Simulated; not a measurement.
# CmPt2: valence-band photoemission, part 2 of 4

Wanted: projected DOS of CmPt2, weighted into photoemission and X-ray emission spectra, at several levels of theory.

DFT, PBE, plane-wave PAW, default files, scalar-relativistic (the session's first sound run).

So far: The starting structure; Self-consistent run, DOS and bands.

In doubt: warnings of the run leave room for a lower electronic state (step 2), so energies may not be the lowest and differences between runs may mislead; an open 5f shell, unless half filled, can sit in one of many states, so energies may not be the lowest and differences between runs may mislead.

### Step 2. Self-consistent run, DOS and bands (continued)

Window up to 4.2 eV. Shell moments, by row:

| element | shell | occupied states an atom | centre of occupied part (eV) | rms width of occupied part (eV) | centre up to the window's top (eV) | rms width up to the window's top (eV) |
| --- | --- | --- | --- | --- | --- | --- |
| Cm | 7s | 0.7233 | -4.75 | 4.102 | -3.086 | 4.487 |
| Cm | 6p | 5.754 | -20.46 | 1.366 | -20.46 | 1.366 |
| Cm | 7p* | 0.2693 | -3.517 | 1.981 | -0.8308 | 3.287 |
| Cm | 6d | 2.303 | -4.037 | 3.756 | -0.2522 | 3.851 |
| Cm | 5f | 7.226 | -2.834 | 0.7352 | -0.9565 | 2.05 |
| Pt | 6s | 0.8688 | -5.827 | 3.545 | -4.163 | 4.57 |
| Pt | 6p* | 0.1314 | -2.738 | 2.421 | 0.2276 | 3.047 |
| Pt | 5d | 8.856 | -3.606 | 1.876 | -3.11 | 2.373 |

The spectra weight each projected shell by its atomic cross section (Dirac–Hartree–Slater) and angular factor, for linear light with the analyser at 30° from the polarisation. Broadening, on top of any smearing of the DOS itself: a Gaussian of 0.45 eV and a Lorentzian of 0.1 eV plus 0.03 times the binding energy (full widths), Fermi edge at 77 K. Curves are cut 10 eV under the photon energy, above any shell that the free atom's threshold puts out of reach, or at the lower edge of the window: 11.2 eV at 21.2 eV, 23.8 eV at 40.8 eV, 23.8 eV at 1486.7 eV and 23.8 eV at 9251.7 eV. A star in tables and legends marks shells that hold the states left over by the projection (0.8 % of the filled ones), a stand-in for orbitals that the files don't project on. Dipole terms alone, which is rough above 3 keV; no background, satellites or final-state effects.

Share of each shell in the spectrum's area (%), by photon energy:

| shell | 21.2 eV | 40.8 eV | 1486.7 eV | 9251.7 eV |
| --- | --- | --- | --- | --- |
| Cm 6p | 0.0 | 8.3 | 8.6 | 40.0 |
| Cm 6d | 11.8 | 2.3 | 1.5 | 2.7 |
| Cm 5f | 5.8 | 14.0 | 42.2 | 10.9 |
| Pt 6s | 0.2 | 0.0 | 0.7 | 2.6 |
| Pt 5d | 81.7 | 75.4 | 46.9 | 43.1 |

At this lattice the functional leaves a pressure of 8.5 GPa, which widens the bands against the functional's own equilibrium. At the Fermi level the DOS is 2.38 states/eV a cell, and on the broadened curves Pt 5d holds 33 % of the total there.

### Step 3. With spin–orbit coupling

This step: DFT, PBE, plane-wave PAW, default files, with spin-orbit coupling.

Spin–orbit coupling splits and shifts levels of heavy atoms, so the bands are solved again with spinors.

File input.yaml:

```yaml
crystal:
  lattice:
    - [0.0, 3.8125, 3.8125]
    - [3.8125, 0.0, 3.8125]
    - [3.8125, 3.8125, 0.0]
  atoms:
    - { symbol: Cm, position: [0.75, 0.75, 0.75], spin: 7.0, spin_axis: [0, 0, 1] }
    - { symbol: Cm, position: [0.5, 0.5, 0.5], spin: 7.0, spin_axis: [0, 0, 1] }
    - { symbol: Pt, position: [0.125, 0.625, 0.125] }
    - { symbol: Pt, position: [0.125, 0.125, 0.625] }
    - { symbol: Pt, position: [0.625, 0.125, 0.125] }
    - { symbol: Pt, position: [0.125, 0.125, 0.125] }
magnetization:
  noncollinear: true
  spin_orbit: true
kpoints:
  mp_grid: { grid: [8, 8, 8] }
  band_path:
    path:
      - [[0.0, 0.0, 0.0], [0.5, 0.0, 0.5], [0.625, 0.25, 0.625]]
      - [[0.375, 0.375, 0.75], [0.0, 0.0, 0.0], [0.5, 0.5, 0.5], [0.5, 0.25, 0.75], [0.5, 0.0, 0.5]]
    npoints: 15
scf:
  occupations: { method: fermi_dirac, width: 0.05 }
  n_extra_bands: 32
hamiltonian:
  xc: pbe
  pseudopotentials: { kind: paw_fr }
output:
  forces: true
  stress: true
  dos:
    projected: true
    de: 0.05
    e_range: [-28, 12]
    nscf_kmesh: { grid: [14, 14, 14] }
    method: { smearing: { sigma: 0.08, scheme: gaussian } }
  fatbands: true
```

Run with:

```sh
dft run input.yaml --threads 4 --pin off --max-ram 12288MiB --backend cpu --events-out ev --progress --plain --runs-dir out
```

Numbers of over 12 decimals in the logs are rounded to 6 here.

The program printed:

```text
Warning: output.stress: scf.convergence.dr2_threshold = 1e-7 eV (the SCF's general default) is looser than the 6e-10 eV advised for a printed stress (1e-10 eV for each atom of the cell: 6). What an SCF threshold leaves in a stress goes as its square root, and in the free energy as the threshold itself, and one threshold admits the most on a small cell: [figures from the program's tests cut] Set scf.convergence.dr2_threshold to 6e-10 eV or tighter. The threshold is an SCF's pass mark: one that does not reach it within its budget of iterations ends unconverged, or closes short of it on a stop that the run arms, and scf.convergence.dr2_threshold's page says what that costs each kind of run
[...]
Crystal: 6 atoms, lattice volume = 110.831 Å³
Basis set: ecut = 420 eV, 2109 PW (Γ), exchange–correlation on 80×80×80 points (8 copies of the dense FFT grid, shifted against one another)
Bands: 140, of which v1, the nominal top of the filled ones, is band 108 counted from 1 (107 counted from 0)
Symmetry: 8 space group operations + 8 with time reversal
[...]
k-points: 59 of 512 (time reversal used)
Projection manifold: j_resolved (fully-relativistic pseudo-atomic orbitals)
[...]
Starting moments: Σ|m| = 14 μB on 2 of 6 sites
[...]
SCF iter   1: F=—  HF=-82888.934616 eV  |F-HF|=—  |Δ(HF+E_count)|=         —  Δρ=6.72e-1  dr2=1.03e3  dr2_m=3.10e1  ethr=3.10e-3  |M|=1.96e0 ∫|m|=3.05e0 μB  |m|>n=0.0e0 m-floor=0.0e0 τ_xc=0.0e0 mc-row=0.0e0  β_m=0.30  ⟨swp⟩=5.3  Hψ=33215  notcnv=0  defer=126
[...]
spin=Noncollinear: Kerker preconditioning applied to the charge; magnetization (m_x, m_y, m_z) channels mix plain (no charge-response kernel on spin).
SCF iter   2: F=—  HF=-82876.086875 eV  |F-HF|=—  |Δ(HF+E_count)|=    1.28e1  Δρ=5.61e-1  dr2=4.30e2  dr2_m=3.04e0  ethr=3.10e-3  |M|=6.68e0 ∫|m|=6.71e0 μB  |m|>n=0.0e0 m-floor=0.0e0 τ_xc=6.7e-3 mc-row=0.0e0  β_m=0.30  ⟨swp⟩=6.5  Hψ=22541  notcnv=0  defer=1011
[...]
SCF iter   5: F=—  HF=-82845.691967 eV  |F-HF|=—  |Δ(HF+E_count)|=   6.65e-1  Δρ=3.92e-2  dr2=7.84e-2  dr2_m=4.04e-1  ethr=1.10e-3  |M|=1.22e1 ∫|m|=1.23e1 μB  |m|>n=3.1e-5 m-floor=3.1e-5 τ_xc=2.5e-2 mc-row=3.1e-5  β_m=0.30  ⟨swp⟩=3.5  Hψ=12963  notcnv=0  defer=484
[...]
spin-set hold released at iteration 5 (site moments contracting): the magnetisation degrees of freedom join the quasi-Newton model from the next iteration; the mixer history was flushed
SCF iter   6: F=—  HF=-82847.638109 eV  |F-HF|=—  |Δ(HF+E_count)|=    1.95e0  Δρ=4.39e-2  dr2=1.26e-1  dr2_m=4.96e-1  ethr=7.26e-5  |M|=1.26e1 ∫|m|=1.27e1 μB  |m|>n=0.0e0 m-floor=0.0e0 τ_xc=2.6e-2 mc-row=0.0e0  β_m=0.60  ⟨swp⟩=2.9  Hψ=15338  notcnv=0  defer=484
[...]
SCF iter  15: F=-82849.929550 eV  HF=-82849.929550 eV  |F-HF|=1.14e-8  |Δ(HF+E_count)|=   2.64e-8  Δρ=3.71e-6  dr2=1.51e-8  dr2_m=1.18e-10  ethr=9.26e-11  |M|=1.33e1 ∫|m|=1.33e1 μB  |m|>n=0.0e0 m-floor=0.0e0 τ_xc=1.8e-2 mc-row=0.0e0  ⟨swp⟩=2.0  Hψ=20842  notcnv=0
SCF 1 converged in 15 iterations: F = -82849.929550 eV  dr2 = 1.51e-8
[...]
NSCF: frozen V_eff on 92 k-points
[...]
SCF converged after 15 iterations
Magnetization: |M| = 13.2634 μB,  M = (+0.0000, +0.0000, +13.2634) μB
Absolute magnetization: 13.3263 μB (∫|m|, with the PAW one-centre terms)
  site 0: m = (+0.0000, +0.0000, +6.3841) μB, |m| = 6.3841 μB  (R = 1.30 Å)
  site 1: m = (+0.0000, +0.0000, +6.3841) μB, |m| = 6.3841 μB  (R = 1.30 Å)
  site 2: m = (-0.0002, +0.0002, +0.0193) μB, |m| = 0.0193 μB  (R = 1.11 Å)
  site 3: m = (+0.0002, +0.0002, +0.0193) μB, |m| = 0.0193 μB  (R = 1.11 Å)
  site 4: m = (+0.0002, -0.0002, +0.0193) μB, |m| = 0.0193 μB  (R = 1.11 Å)
  site 5: m = (-0.0002, -0.0002, +0.0193) μB, |m| = 0.0193 μB  (R = 1.11 Å)
Free energy (F): -82849.929550 eV
[...]
Internal energy: -82849.906409 eV  (E = F + TS)
E sigma→0 (E₀):  -82849.917979 eV
Entropy (-TS):   -0.023141 eV (-3.857 meV/atom)
Fermi energy:    21.555484 eV
[...]
--- Stress (GPa, compression-positive) ---
        7.017887       0.000000       0.000000
        0.000000       7.017887      -0.000000
        0.000000       0.000000       7.026228
  P = ⅓ Tr σ = 7.0207 GPa (70.207 kbar)
--- Band table (eV; the first three rows and the last of 59) ---
  k-point 0: bands = [... 104 lower, 21.4119, 21.5557, 21.7443, 21.7822, 21.8051, 21.8184, 21.9052, 21.9870, ... 28 higher]
  k-point 1: bands = [... 104 lower, 21.0982, 21.2544, 21.3012, 21.3893, 21.4955, 21.5488, 22.0223, 22.0262, ... 28 higher]
  k-point 2: bands = [... 104 lower, 21.1572, 21.2381, 21.5987, 21.6633, 21.7789, 21.8164, 22.0562, 22.0832, ... 28 higher]
  k-point 58: bands = [... 104 lower, 20.1879, 20.1879, 21.3870, 21.3870, 21.5026, 21.5026, 22.2230, 22.2230, ... 28 higher]
```

Wall time 4.7 min (4 threads of Intel Xeon Platinum 8559C (Emerald Rapids), shared host); peak memory 3.8 GiB.

This step gave:

| Item | Value |
| --- | --- |
| free energy | -82849.9295 eV |
| energy at zero smearing | -82849.9180 eV |
| smearing term TS | 0.02314 eV |
| Fermi energy | 21.56 eV |
| magnetization | 13.26 μB |
| absolute magnetization | 13.33 μB |
| symmetry operations | 8 |
| pressure | 7.021 GPa |
| share of occupied states in no projected shell | 0.0095 of the occupied states in the window |
| DOS at the Fermi level | 2.377 states/eV/cell |

Electronic bands along the path, in eV, zero at the Fermi level; # counts the bands kept:

| point | #57 | #58 | #59 | #60 | #61 | #62 | #63 | #64 |
| --- | --- | --- | --- | --- | --- | --- | --- | --- |
| Γ | -0.15 | -0.01 | 0.18 | 0.22 | 0.24 | 0.25 | 0.34 | 0.42 |
| 0.47 of the way | -0.98 | -0.82 | -0.69 | -0.53 | -0.09 | 0.13 | 0.64 | 0.73 |
| X | -1.45 | -1.45 | -0.19 | -0.19 | -0.09 | -0.09 | 0.66 | 0.66 |
| 0.47 of the way | -1.46 | -1.42 | -0.21 | -0.14 | -0.05 | 0.00 | 0.65 | 0.67 |
| U | -1.27 | -1.22 | -0.35 | -0.29 | 0.21 | 0.33 | 0.66 | 0.70 |
| jump to K | -1.26 | -1.23 | -0.35 | -0.28 | 0.24 | 0.35 | 0.64 | 0.66 |
| 0.53 of the way | -0.89 | -0.83 | -0.41 | -0.37 | 0.20 | 0.44 | 0.65 | 0.67 |
| Γ | -0.15 | -0.01 | 0.18 | 0.22 | 0.24 | 0.25 | 0.34 | 0.42 |
| 0.47 of the way | -0.41 | -0.36 | 0.00 | 0.06 | 0.13 | 0.17 | 0.49 | 0.51 |
| L | -0.36 | 0.08 | 0.22 | 0.45 | 0.47 | 0.48 | 0.56 | 0.70 |
| 0.47 of the way | -0.66 | -0.57 | -0.35 | -0.14 | 0.28 | 0.60 | 0.65 | 0.73 |
| W | -1.16 | -1.16 | -0.09 | -0.09 | -0.07 | -0.07 | 0.66 | 0.66 |
| 0.53 of the way | -1.40 | -1.40 | -0.12 | -0.12 | -0.04 | -0.04 | 0.66 | 0.66 |
| X | -1.45 | -1.45 | -0.19 | -0.19 | -0.09 | -0.09 | 0.66 | 0.66 |

Of the projections kept (Cm s, Cm d, Cm f, Pt s, Pt d, not projected), the largest for each band there; the rest of the weight can lie on other orbitals:

| point | #57 | #58 | #59 | #60 | #61 | #62 | #63 | #64 |
| --- | --- | --- | --- | --- | --- | --- | --- | --- |
| Γ | not projected 0.53 | Cm d 0.81 | Cm d 0.77 | Cm f 0.42 | Pt d 0.96 | Pt d 0.99 | Cm d 0.73 | Cm d 0.60 |
| X | Pt d 0.83 | Pt d 0.83 | Pt d 0.36 | Pt d 0.36 | Cm d 0.31 | Cm d 0.31 | Cm f 0.90 | Cm f 0.90 |
| U | Pt d 0.92 | Pt d 0.90 | Pt d 0.70 | Pt d 0.62 | Cm f 0.40 | Cm d 0.29 | Cm f 0.89 | Cm f 0.90 |
| K | Pt d 0.90 | Pt d 0.90 | Pt d 0.71 | Pt d 0.63 | Cm f 0.40 | Cm d 0.30 | Cm f 0.84 | Cm f 0.87 |
| Γ | not projected 0.53 | Cm d 0.81 | Cm d 0.77 | Cm f 0.42 | Pt d 0.96 | Pt d 0.99 | Cm d 0.73 | Cm d 0.60 |
| L | Cm f 0.40 | Cm f 0.53 | Cm f 0.53 | Pt d 0.97 | Cm d 0.56 | Pt d 0.99 | Cm d 0.68 | Cm s 0.26 |

The DOS has structure finer than the step of the table below, so its rows give means over 1 eV, whole bins alone (the curve runs from -21.1 to 4.62 eV). Peaks (eV: height): total -3.1: 15.7, -2.4: 17.2, 0.7: 16.6, 1.1: 14.0; Pt 5d -5.2: 10.0, -3.3: 6.56, -2.3: 7.21, -0.4: 3.34; Cm 5f -3.1: 8.77, -2.5: 9.20, 0.7: 13.2, 1.1: 9.74; Cm 6d 0.2: 1.22, 2.0: 3.15, 2.7: 3.02, 4.4: 1.44; Pt 6s -7.7: 0.695, -6.2: 0.976, -3.9: 0.539, 2.7: 0.536.

* holds the states left over by the projection beside any projected weight of its own, shared among the starred shells. Table of DOS by E, zero at the Fermi level; means over each step; 7 of 9 lines; values in states/eV/cell:

| E (eV) | total | Pt 5d | Cm 5f | Cm 6d | Pt 6s | Cm 7s | Pt 6p* |
| --- | --- | --- | --- | --- | --- | --- | --- |
| -20 | 0.00406 | 1.1e-4 | 0 | 1.0e-4 | 8.1e-6 | 4.8e-6 | 5.3e-7 |
| -19 | 2.00 | 0.0225 | 0.00117 | 0.0331 | 0.0339 | 0.0126 | 7.9e-4 |
| -18 | 2.89 | 0.0407 | 0.00177 | 0.0512 | 0.0437 | 0.0193 | 0.00120 |
| -17 | 2.11 | 0.0300 | 0.00144 | 0.0373 | 0.0343 | 0.0211 | 9.6e-4 |
| -16 | 0.989 | 0.0117 | 5.5e-4 | 0.0235 | 0.0146 | 0.00496 | 5.3e-4 |
| -15 | 0 | 0 | 0 | 0 | 0 | 0 | 0 |
| -14 | 0 | 0 | 0 | 0 | 0 | 0 | 0 |
| -13 | 0 | 0 | 0 | 0 | 0 | 0 | 0 |
| -12 | 0 | 0 | 0 | 0 | 0 | 0 | 0 |
| -11 | 0 | 0 | 0 | 0 | 0 | 0 | 0 |
| -10 | 3.6e-5 | 0 | 0 | 0 | 2.1e-5 | 9.2e-6 | 0 |
| -9 | 0.221 | 0.0464 | 3.4e-4 | 0.00195 | 0.127 | 0.0417 | 8.8e-4 |
| -8 | 0.925 | 0.319 | 0.00107 | 0.0438 | 0.463 | 0.0679 | 0.00762 |
| -7 | 1.30 | 0.630 | 0.00327 | 0.137 | 0.446 | 0.0503 | 0.0111 |
| -6 | 5.92 | 4.15 | 0.0698 | 0.597 | 0.720 | 0.317 | 0.0297 |
| -5 | 9.47 | 7.89 | 0.186 | 0.605 | 0.385 | 0.250 | 0.0465 |
| -4 | 8.28 | 5.96 | 0.698 | 0.816 | 0.479 | 0.141 | 0.0792 |
| -3 | 14.1 | 5.70 | 6.91 | 0.790 | 0.354 | 0.137 | 0.114 |
| -2 | 13.1 | 6.31 | 5.78 | 0.586 | 0.204 | 0.0662 | 0.0879 |
| -1 | 4.61 | 3.16 | 0.541 | 0.531 | 0.105 | 0.114 | 0.109 |
| 0 | 3.80 | 1.45 | 0.721 | 0.845 | 0.112 | 0.407 | 0.170 |
| 1 | 12.2 | 1.35 | 8.53 | 1.78 | 0.108 | 0.128 | 0.158 |
| 2 | 8.43 | 1.29 | 3.81 | 2.57 | 0.342 | 0.0747 | 0.205 |
| 3 | 3.58 | 0.597 | 0.399 | 1.89 | 0.298 | 0.0561 | 0.208 |
| 4 | 1.77 | 0.205 | 0.0898 | 0.979 | 0.103 | 0.0771 | 0.211 |

This run's widths, added to any smearing of the DOS itself: Gaussian 0.45 eV, Lorentzian 0.05 eV plus 0.05 an eV of depth. Table of intensity by binding energy, zero at the Fermi level; values in % of the maximum within 13 eV:

| binding energy (eV) | 21.2 eV | 150 eV | 1486.7 eV | 5414.7 eV | 8047.8 eV |
| --- | --- | --- | --- | --- | --- |
| -1 | 1.10 | 0.545 | 0.689 | 0.877 | 0.962 |
| 0 | 16.0 | 4.37 | 6.77 | 9.84 | 11.1 |
| 1 | 43.6 | 11.6 | 19.3 | 27.9 | 31.1 |
| 2 | 88.5 | 80.7 | 84.8 | 88.8 | 90.0 |
| 3 | 86.1 | 93.7 | 94.1 | 94.4 | 94.5 |
| 4 | 83.0 | 19.2 | 34.9 | 52.6 | 59.2 |
| 5 | 99.8 | 13.1 | 34.8 | 58.6 | 67.3 |
| 6 | 55.4 | 6.86 | 18.7 | 32.6 | 38.2 |
| 7 | 13.4 | 1.82 | 4.62 | 8.41 | 10.2 |
| 8 | 5.94 | 0.947 | 2.23 | 4.29 | 5.47 |
| 9 | 1.90 | 0.414 | 0.819 | 1.58 | 2.06 |
| 10 | 0.798 | 0.235 | 0.392 | 0.745 | 0.980 |
| 11 | 0.509 | 0.193 | 0.292 | 0.611 | 0.847 |
| 12 | - | 0.187 | 0.258 | 0.621 | 0.915 |
| 13 | - | 0.211 | 0.267 | 0.754 | 1.17 |
| 14 | - | 0.291 | 0.341 | 1.12 | 1.82 |
| 15 | - | 0.560 | 0.617 | 2.29 | 3.82 |
| 16 | - | 2.19 | 2.32 | 9.27 | 15.6 |
| 17 | - | 4.20 | 4.44 | 17.9 | 30.3 |
| 18 | - | 4.89 | 5.16 | 20.9 | 35.4 |
| 19 | - | 3.48 | 3.66 | 14.9 | 25.1 |
| 20 | - | 1.11 | 1.18 | 4.72 | 7.96 |
| 21 | - | 0.381 | 0.411 | 1.59 | 2.66 |

Spectra as before, but with a recipe of its own (widths, and in some runs the light), which changes peak heights and what is resolved: Gaussian 0.45 eV, Lorentzian 0.05 eV plus 0.05 times the binding energy, unpolarised light, analyser at 54.7°, Fermi edge at 300 K; some photon energies differ too.

The two runs compared:

| quantity | this run | base run | difference |
| --- | --- | --- | --- |
| DOS at the Fermi level (states/eV/cell) | 2.3775 | 2.3837 | -0.00620 |

[end of part 2 of 4]

[Logs are printed without paths, hosts, clocks, repeated set-up lines and the standing remarks that a program may print on its own settings, such as how far it seeks lower states.]

[Hosts, paths, dates, database ids (printed as entryN), source tags and the programs' standing remarks are cut or masked in the printed files.]

[Maps of the electrostatic potential energy from the program leave out the sawtooth potential of an applied field or a dipole correction, so their vacuum need not be flat; work functions include it.]

[Peak lists hold at most the 14 tallest peaks of each spectrum; further lines can be left out.]
